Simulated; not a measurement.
## H_i (bond centre, by O) in MgO (Fm-3m), charge +1

Aim: the structure, spin and electronic states of H_i (bond centre, by O) in MgO (Fm-3m) with charge +1. The model is a cell of 54 host atoms with 1 H put in.

Program: an electronic-structure code. Level of theory: plane-wave PAW DFT, r2SCAN; relaxation and single points of a defect supercell at fixed charge in a uniform background. Results are calculated unless marked as measured.

## 1. The starting structure

The cell holds 55 atoms: 27 Mg, 27 O and 1 H. Cell: a = 8.925 Å, b = 8.925 Å, c = 8.925 Å, α = 60.0°, β = 60.0°, γ = 60.0°. It derives from MgO (space group Fm-3m). Nearest the centre at fractional (0.417, 0.583, 0.583): H55 at 0.00 Å, O28 at 1.05 Å, Mg35 at 1.05 Å, Mg51 at 2.35 Å, Mg47 at 2.35 Å, Mg29 at 2.35 Å, Mg33 at 2.35 Å, O30 at 2.35 Å. The cell carries charge +1.

Coordinates:

```xyz
55
Lattice="0.0000 6.3112 6.3112 6.3112 0.0000 6.3112 6.3112 6.3112 0.0000" Properties=species:S:1:pos:R:3 pbc="T T T"
Mg    0.0000    0.0000    0.0000
O     2.1037    2.1037    2.1037
Mg    2.1037    2.1037    0.0000
O     4.2075    4.2075    2.1037
Mg    4.2075    4.2075    0.0000
O     6.3112    6.3112    2.1037
Mg    2.1037    0.0000    2.1037
O     4.2075    2.1037    4.2075
Mg    4.2075    2.1037    2.1037
O     6.3112    4.2075    4.2075
Mg    6.3112    4.2075    2.1037
O     8.4150    6.3112    4.2075
Mg    4.2075    0.0000    4.2075
O     6.3112    2.1037    6.3112
Mg    6.3112    2.1037    4.2075
O     8.4150    4.2075    6.3112
Mg    8.4150    4.2075    4.2075
O    10.5187    6.3112    6.3112
Mg    0.0000    2.1037    2.1037
O     2.1037    4.2075    4.2075
Mg    2.1037    4.2075    2.1037
O     4.2075    6.3112    4.2075
Mg    4.2075    6.3112    2.1037
O     6.3112    8.4150    4.2075
Mg    2.1037    2.1037    4.2075
O     4.2075    4.2075    6.3112
Mg    4.2075    4.2075    4.2075
O     6.3112    6.3112    6.3112
Mg    6.3112    6.3112    4.2075
O     8.4150    8.4150    6.3112
Mg    4.2075    2.1037    6.3112
O     6.3112    4.2075    8.4150
Mg    6.3112    4.2075    6.3112
O     8.4150    6.3112    8.4150
Mg    8.4150    6.3112    6.3112
O    10.5187    8.4150    8.4150
Mg    0.0000    4.2075    4.2075
O     2.1037    6.3112    6.3112
Mg    2.1037    6.3112    4.2075
O     4.2075    8.4150    6.3112
Mg    4.2075    8.4150    4.2075
O     6.3112   10.5187    6.3112
Mg    2.1037    4.2075    6.3112
O     4.2075    6.3112    8.4150
Mg    4.2075    6.3112    6.3112
O     6.3112    8.4150    8.4150
Mg    6.3112    8.4150    6.3112
O     8.4150   10.5187    8.4150
Mg    4.2075    4.2075    8.4150
O     6.3112    6.3112   10.5187
Mg    6.3112    6.3112    8.4150
O     8.4150    8.4150   10.5187
Mg    8.4150    8.4150    8.4150
O    10.5187   10.5187   10.5187
H     7.3631    6.3112    6.3112
```

Known beforehand: the electronic dielectric constant, 3.24, and the static one, 10.37, from a response run on this crystal (DFPT, PBEsol) at that run's own cell.

The cell's shortest repeat is 8.9 Å.

## 2. Relaxation, r2SCAN

Random displacements of about 0.05 Å break the site symmetry at the start, so that the relaxation can reach a distorted minimum if there is one. Forces are taken at one point at (¼, ¼, ¼). The cell holds 1 electron fewer than the neutral one, with a uniform background that keeps it neutral on the whole.

qp1.relax/input.yaml

```yaml
crystal:
  lattice:
    - [0.0, 2.10374764, 2.10374764]
    - [2.10374764, 0.0, 2.10374764]
    - [2.10374764, 2.10374764, 0.0]
  atoms:
    - { symbol: Mg, position: [0.0, 0.0, 0.0] }
    - { symbol: O, position: [0.5, 0.5, 0.5] }
  supercell: [3, 3, 3]
  defects:
    - { interstitial: { symbol: H, position: [0.416667, 0.583333, 0.583333] } }
total_charge: 1
basis:
  ecutwfc: 500
  xc_grid: 2
hamiltonian:
  xc: r2scan
  pseudopotentials: { kind: paw, paw: { folder: soft_1 } }
kpoints:
  mp_grid: { grid: [1, 1, 1], shift: [0.25, 0.25, 0.25] }
scf:
  occupations: { method: fixed }
  max_iter: 80
output:
  forces: true
  charged_corrections: { epsilon: 3.24, static_epsilon: 10.37 }
relax:
  f_tol: 0.02
  max_steps: 80
  random_displacement: { amplitude: 0.05, seed: 1613 }
checkpoint:
  write: "../qp1.relax.run"
  compress: false
  write_wavefunctions: true
  write_every: 100000
```

Launch:

```
dft run input.yaml --threads 4 --pin off --max-ram 7536MiB --backend cpu --events-out ev --progress --plain --runs-dir out
```

Numbers of over 12 decimals in the logs are rounded to 6 here.

What it wrote:

```text
[... repeated set-up lines and file paths are left out, and long positions are rounded to six places ...]
Engine: dft, aarch64-unknown-linux-gnu
Pseudopotentials: kind: paw
Pseudopotential: Mg, paw, valence charge 10, recommended cutoff 500 eV (meta_gga), soft_1/Mg.paw
Pseudopotential: O, paw, valence charge 6, recommended cutoff 500 eV (meta_gga), soft_1/O.paw
Pseudopotential: H, paw, valence charge 1, recommended cutoff 500 eV (meta_gga), soft_1/H.paw
Functional definition: r2SCAN
  parameter k0 = 0.174
  parameter k1 = 0.065
  parameter a1 = 4.9479
  exchange = r2scan_x(k0 = k0, k1 = k1, a1 = a1)
  correlation = r2scan_c
Crystal: 55 atoms, lattice volume = 502.776 Å³
Basis set: ecut = 500 eV, 12675 PW (Γ), exchange–correlation on 144×144×144 points (8 copies of the dense FFT grid, shifted against one another)
Bands: 271, of which v1, the nominal top of the filled ones, is band 216 counted from 1 (215 counted from 0)
Symmetry: 1 space group operations
k-points: 1
Non-local potential: Mg, projectors of the file, l = 0: 3, l = 1: 2, l = 2: 1
Non-local potential: O, projectors of the file, l = 0: 2, l = 1: 2, l = 2: 1
Non-local potential: H, projectors of the file, l = 0: 2, l = 1: 1
PAW form: soft (Blöchl's): semilocal exchange-correlation on the pseudo side does not see the compensation charge
PAW frozen core: Mg, regenerated for the run's functional (the file was generated under x = pbe(κ = 0.804, μ = 0.219515), c = pbe(β = 0.066725))
PAW frozen core: O, regenerated for the run's functional (the file was generated under x = pbe(κ = 0.804, μ = 0.219515), c = pbe(β = 0.066725))
PAW one-centre angular grid: Mg, 302 points (default); XC on 224 Gauss nodes
PAW one-centre angular grid: O, 302 points (default); XC on 160 Gauss nodes
PAW one-centre angular grid: H, 302 points (default); XC on 160 Gauss nodes
Initial density: superposition of atomic densities (chi_scale 0.1, normalization cell, long waves kept (reshape's long-wave potential 0.05 eV rms))
Initial wavefunctions: pseudopotential atomic-orbital guess
Functional: x = r2scan, c = r2scan; τ floored in thin density (d = 2e-4 eV/Å³)
SCF iter   1: F=—  HF=-67462.140980 eV  |F-HF|=—  |Δ(HF+E_count)|=         —  Δρ=8.66e-2  dr2=2.17e1  dr2_τ=1.98e0  ethr=3.10e-3  ⟨swp⟩=5.0  Hψ=804  notcnv=0  defer=53
preconditioner: auto → Resta (q_TF=auto, 2.660 Å⁻¹)  ε∞=3.0  [insulator: Δε(μ)=5.235 eV  Ē_g=17.227 eV  n_scr=168 (ndim 8)  ℏωp=24.3 eV  f_vac=0.000  ε∞_Penn≈3.0]
SCF iter   2: F=—  HF=-67468.222171 eV  |F-HF|=—  |Δ(HF+E_count)|=    6.08e0  Δρ=4.36e-2  dr2=6.07e0  dr2_τ=3.01e-1  ethr=3.10e-3  ⟨swp⟩=3.0  Hψ=481  notcnv=0  defer=53
SCF iter   3: F=—  HF=-67472.018087 eV  |F-HF|=—  |Δ(HF+E_count)|=    3.80e0  Δρ=1.09e-2  dr2=4.09e-1  dr2_τ=4.74e-2  ethr=1.40e-3  ⟨swp⟩=2.0  Hψ=475  notcnv=0  defer=53
SCF iter   4: F=—  HF=-67472.233579 eV  |F-HF|=—  |Δ(HF+E_count)|=   2.15e-1  Δρ=4.14e-3  dr2=5.86e-2  dr2_τ=9.22e-3  ethr=9.47e-5  ⟨swp⟩=3.0  Hψ=418  notcnv=0  defer=53
SCF iter   5: F=—  HF=-67472.231316 eV  |F-HF|=—  |Δ(HF+E_count)|=   2.26e-3  Δρ=8.51e-4  dr2=1.99e-3  dr2_τ=1.65e-4  ethr=1.36e-5  ⟨swp⟩=3.0  Hψ=400  notcnv=0  defer=53
SCF iter   6: F=—  HF=-67472.234928 eV  |F-HF|=—  |Δ(HF+E_count)|=   3.61e-3  Δρ=3.09e-4  dr2=3.28e-4  dr2_τ=4.37e-5  ethr=4.61e-7  ⟨swp⟩=2.0  Hψ=332  notcnv=0  defer=53
SCF iter   7: F=-67472.234894 eV  HF=-67472.234886 eV  |F-HF|=8.28e-6  |Δ(HF+E_count)|=   4.25e-5  Δρ=5.34e-5  dr2=7.17e-6  dr2_τ=1.14e-6  ethr=2.31e-9  ⟨swp⟩=3.0  Hψ=1005  notcnv=0
SCF 1 converged in 7 iterations: F = -67472.234894 eV  dr2 = 7.17e-6
  greatest PAW one-centre occupation: 1.000 electrons in one spin orbital (limit 2), on the Mg atom at site 52 (counted from 0), in its partial waves of l = 0
relax step   1: F+E_penalty+E_count = -67472.23489398 eV  Δ(F+E_penalty+E_count) = +0.000e0 eV  max|allowed force component| = 1.927e1 eV/Å  Δτ_max = 0.0000 Å  (7 SCF iters, dr2 threshold 1.00e-5 eV, accepted)
[... the SCF cycles and remarks between the steps are left out from here to the last step ...]
relax step   2: F+E_penalty+E_count = -67475.40066666 eV  Δ(F+E_penalty+E_count) = -3.166e0 eV  max|allowed force component| = 1.032e1 eV/Å  Δτ_max = 0.0854 Å  (6 SCF iters, dr2 threshold 1.00e-4 eV, accepted)
relax step   3: F+E_penalty+E_count = -67477.15902885 eV  Δ(F+E_penalty+E_count) = -1.758e0 eV  max|allowed force component| = 4.185e0 eV/Å  Δτ_max = 0.1623 Å  (6 SCF iters, dr2 threshold 1.00e-4 eV, accepted)
relax step   4: F+E_penalty+E_count = -67477.65230144 eV  Δ(F+E_penalty+E_count) = -4.933e-1 eV  max|allowed force component| = 1.223e0 eV/Å  Δτ_max = 0.2000 Å  (6 SCF iters, dr2 threshold 1.00e-4 eV, accepted)
relax step   5: F+E_penalty+E_count = -67477.81611535 eV  Δ(F+E_penalty+E_count) = -1.638e-1 eV  max|allowed force component| = 5.698e-1 eV/Å  Δτ_max = 0.2000 Å  (5 SCF iters, dr2 threshold 1.00e-4 eV, accepted)
relax step   6: F+E_penalty+E_count = -67477.94610539 eV  Δ(F+E_penalty+E_count) = -1.300e-1 eV  max|allowed force component| = 1.344e0 eV/Å  Δτ_max = 0.2000 Å  (5 SCF iters, dr2 threshold 2.77e-5 eV, accepted)
relax step   7: F+E_penalty+E_count = -67478.08736245 eV  Δ(F+E_penalty+E_count) = -1.413e-1 eV  max|allowed force component| = 2.808e-1 eV/Å  Δτ_max = 0.2000 Å  (6 SCF iters, dr2 threshold 1.00e-4 eV, accepted)
relax step   8: F+E_penalty+E_count = -67478.09575968 eV  Δ(F+E_penalty+E_count) = -8.397e-3 eV  max|allowed force component| = 1.933e-2 eV/Å  Δτ_max = 0.0711 Å  (5 SCF iters, dr2 threshold 4.93e-6 eV, accepted)
iter 1 solved again at ethr=7.32e-10 eV; its pass at ethr=3.10e-3 eV (dr2=3.16e-6 eV) is discarded
SCF iter   1: F=—  HF=-67478.095761 eV  |F-HF|=—  |Δ(HF+E_count)|=         —  Δρ=2.86e-5  dr2=3.16e-6  dr2_τ=5.50e-7  ethr=7.32e-10  ⟨swp⟩=1.0  Hψ=654  notcnv=0  defer=50
SCF iter   2: F=—  HF=-67478.095761 eV  |F-HF|=—  |Δ(HF+E_count)|=   1.82e-7  Δρ=1.02e-5  dr2=5.05e-7  dr2_τ=6.64e-8  ethr=7.32e-10  ⟨swp⟩=2.0  Hψ=333  notcnv=0  defer=50
SCF iter   3: F=—  HF=-67478.095761 eV  |F-HF|=—  |Δ(HF+E_count)|=   1.34e-7  Δρ=5.67e-6  dr2=1.60e-7  dr2_τ=8.96e-9  ethr=2.31e-11  ⟨swp⟩=4.0  Hψ=803  notcnv=0
SCF iter   4: F=-67478.095761 eV  HF=-67478.095761 eV  |F-HF|=2.91e-9  |Δ(HF+E_count)|=   7.96e-8  Δρ=1.34e-6  dr2=6.17e-9  dr2_τ=8.58e-10  ethr=2.31e-11  ⟨swp⟩=4.0  Hψ=812  notcnv=0
SCF 9 converged in 4 iterations: F = -67478.095761 eV  dr2 = 6.17e-9
relax step   9: F+E_penalty+E_count = -67478.09576103 eV  Δ(F+E_penalty+E_count) = -1.353e-6 eV  max|allowed force component| = 1.865e-2 eV/Å  Δτ_max = 0.0000 Å  (4 SCF iters, accepted)
NSCF: frozen V_eff on 1 k-points
the band table was solved once a step of the walk had ended and its energy, with any forces and stress, was formed, with the checks that follow a solve (1130 applications of the Hamiltonian). They found nothing against the state; [...]
iter 1 solved again at ethr=1.46e-12 eV; its pass at ethr=3.10e-3 eV (dr2=6.29e-9 eV) is discarded
SCF iter   1: F=—  HF=-67478.095761 eV  |F-HF|=—  |Δ(HF+E_count)|=         —  Δρ=1.34e-6  dr2=6.18e-9  dr2_τ=8.59e-10  ethr=1.46e-12  ⟨swp⟩=2.0  Hψ=821  notcnv=0
SCF iter   2: F=-67478.095761 eV  HF=-67478.095761 eV  |F-HF|=2.47e-10  |Δ(HF+E_count)|=  6.55e-10  Δρ=4.05e-7  dr2=7.06e-10  dr2_τ=1.21e-10  ethr=1.43e-12  ⟨swp⟩=3.0  Hψ=590  notcnv=0
SCF 10 converged in 2 iterations: F = -67478.095761 eV  dr2 = 7.06e-10
NSCF: frozen V_eff on 1 k-points
the band table was solved once a step of the walk had ended and its energy, with any forces and stress, was formed, with the checks that follow a solve (780 applications of the Hamiltonian). They found nothing against the state; [...]
SCF converged after 2 iterations
Free energy (F): -67478.095761 eV
Harris-Foulkes:  -67478.095761 eV  (|F-HF|=2.47e-10)
Internal energy: -67478.095761 eV  (E = F + TS)
E sigma→0 (E₀):  -67478.095761 eV
Fermi energy:    7.706111 eV
--- Per-component energies (eV) ---
  E_band       = -8433.042347
  E_kinetic    = 6610.834296
  E_local      = -45773.498030  (includes V_loc(G=0)·N_el)
  E_nonlocal   = 6659.854607
  E_hartree    = 15225.902366
  E_xc         = -2666.448477
  E_vxc        = -3841.010121  (∫ρ·V_xc dr)
  E_paw        = -12669.976498  (= ΣΔE_a)
  E_vpaw       = -2786.373079  (= ΣTr[D̂ρ^β])
  E_aug_tail   = 0.007451  (compensation charges beyond the density's cutoff)
  E_vtau       = 245.337821  (kinetic-family band-sum trace: ∫τ·v_τ [+ j·A + Jᵃ·Aᵃ] dr)
  E_ewald      = -34863.201448
  E_core_change = -1.570028  (= ΣΔE_core)
  E_smearing   = -0.000000  (= −TS)
  E_closure    = 0.000000  (closes the sum)
  E_deformation_potential = 18.399680  (in the stress; not in F)
  Σ components = -67478.095761   (vs F -67478.095761, Δ=0.00e0)
--- Forces (eV/Å), atoms counted from 1 ---
  atom   1  Mg     0.00133662    -0.00094824    -0.00042524
  atom   2  O      0.00013656     0.00038196     0.00129648
  [... 9 atoms left out ...]
  atom  12  O      0.00126320     0.00147243    -0.00093521
  [... 15 atoms left out ...]
  atom  28  O     -0.01743276    -0.01591560    -0.01776947
  atom  29  Mg     0.00116017    -0.00043924     0.00241592
  atom  30  O      0.00702329     0.00455522    -0.00379901
  [... 2 atoms left out ...]
  atom  33  Mg     0.00273363     0.00223935    -0.00106567
  atom  34  O      0.00309424    -0.00343253     0.00265778
  atom  35  Mg    -0.00536215    -0.00193703    -0.00237187
  [... 11 atoms left out ...]
  atom  47  Mg    -0.00044119    -0.00335270    -0.00280867
  [... 3 atoms left out ...]
  atom  51  Mg    -0.00327183    -0.00479053     0.00134402
  [... 3 atoms left out ...]
  atom  55  H      0.00928964     0.01196519     0.01815646
  max |Σ_I F_I| component: 2.81e-2 eV/Å
--- Charged-cell corrections in eV (Makov–Payne, q = +1.000 e, ε = 10.370) ---
  F (periodic)     = -67478.095761  (uncorrected; the corrections below are reported, never added to it)
  E_corr1          = +0.252188  (monopole, q²α_M/2εL)
  F Makov-Payne    = -67477.843573  (F + E_corr1; no measured alignment; for a localised charge, not one spread in a band: unchecked)
  no potential alignment in this run, which stands beside a crystal: run the host's input off dft write-host-input, and read the two finished runs by dft place-levels (neither reads a slab, a wire or a sheet, whose cell leaves a vacuum)
--- Band table (eV) ---
  k-point 0: bands = ["-67.4218", "-67.4210", "-67.4195", "-67.2921", [... 263 left out ...] "21.2755", "21.2789", "21.3279", "21.5111"]
--- Relaxed structure (9 steps of the walk, 9 accepted, 0 SCFs on fresh bases) ---
  F+E_penalty+E_count = -67478.09576103 eV   max|allowed force component| = 1.865e-2 eV/Å
  atoms:
    - { symbol: Mg, position: [-0.001228, 0.001325, 0.001710] }
    - { symbol: O, position: [0.164673, 0.167298, 0.167583] }
    [... 9 atoms left out ...]
    - { symbol: O, position: [0.164413, 0.501638, 0.833416] }
    [... 15 atoms left out ...]
    - { symbol: O, position: [0.497686, 0.500268, 0.500481] }
    - { symbol: Mg, position: [0.326183, 0.328777, 0.674195] }
    - { symbol: O, position: [0.497398, 0.499986, 0.827762] }
    [... 2 atoms left out ...]
    - { symbol: Mg, position: [0.326149, 0.673938, 0.329047] }
    - { symbol: O, position: [0.497307, 0.827674, 0.500332] }
    - { symbol: Mg, position: [0.309276, 0.681020, 0.681200] }
    [... 11 atoms left out ...]
    - { symbol: Mg, position: [0.678386, 0.311992, 0.681093] }
    [... 3 atoms left out ...]
    - { symbol: Mg, position: [0.678095, 0.680626, 0.312690] }
    [... 3 atoms left out ...]
    - { symbol: H, position: [0.541441, 0.544373, 0.545643] }
```

Elapsed: 1.7 min, on 4 threads of Arm Neoverse V1, shared host; peak memory 1.5 GiB.

Relaxation path:

```
step  energy less that of the first step (eV)  largest force component (eV/Å)
   1                                   0.0000                         19.2696
   2                                  -3.1658                         10.3225
   3                                  -4.9241                          4.1854
   4                                  -5.4174                          1.2226
   5                                  -5.5812                          0.5698
   6                                  -5.7112                          1.3442
   7                                  -5.8525                          0.2808
   8                                  -5.8609                          0.0193
   9                                  -5.8609                          0.0186
```

The atoms that moved most (Å, from the sites as typed, ahead of the random displacement, the mean shift of all atoms taken out):

```
atom      dx      dy      dz  length
 H55  -0.484   0.547   0.541   0.909
Mg35   0.182  -0.063  -0.062   0.203
Mg47  -0.044   0.162  -0.061   0.179
Mg51  -0.042  -0.061   0.160   0.176
Mg33   0.019  -0.075   0.000   0.077
Mg29   0.019   0.000  -0.074   0.077
 O46   0.001  -0.052  -0.053   0.074
 O30  -0.035  -0.054  -0.017   0.067
```

The largest force component ends at 0.0187 eV/Å, within the tolerance of 0.02 eV/Å. The energy fell by 5.86 eV, counted from the randomly displaced start.

Neighbours of H55 at the end:

```
atom  distance (Å)
 O28         0.969
Mg35         1.920
Mg47         1.922
Mg51         1.926
 O30         2.196
 O34         2.203
 O46         2.206
Mg53         2.662
```

[end of part 1 of 2]

[Logs are printed without paths, hosts, clocks, repeated set-up lines and the standing remarks that a program may print on its own settings, such as how far it seeks lower states.]

[Hosts, paths, dates, database ids (printed as entryN), source tags and the programs' standing remarks are cut or masked in the printed files.]

[A defect's name tells the site on which it was built; relaxed atoms can leave that site.]

[For some hosts the program warned that the k-mesh of the response run may be too coarse for force constants and the static dielectric constant; such warnings are not shown here.]
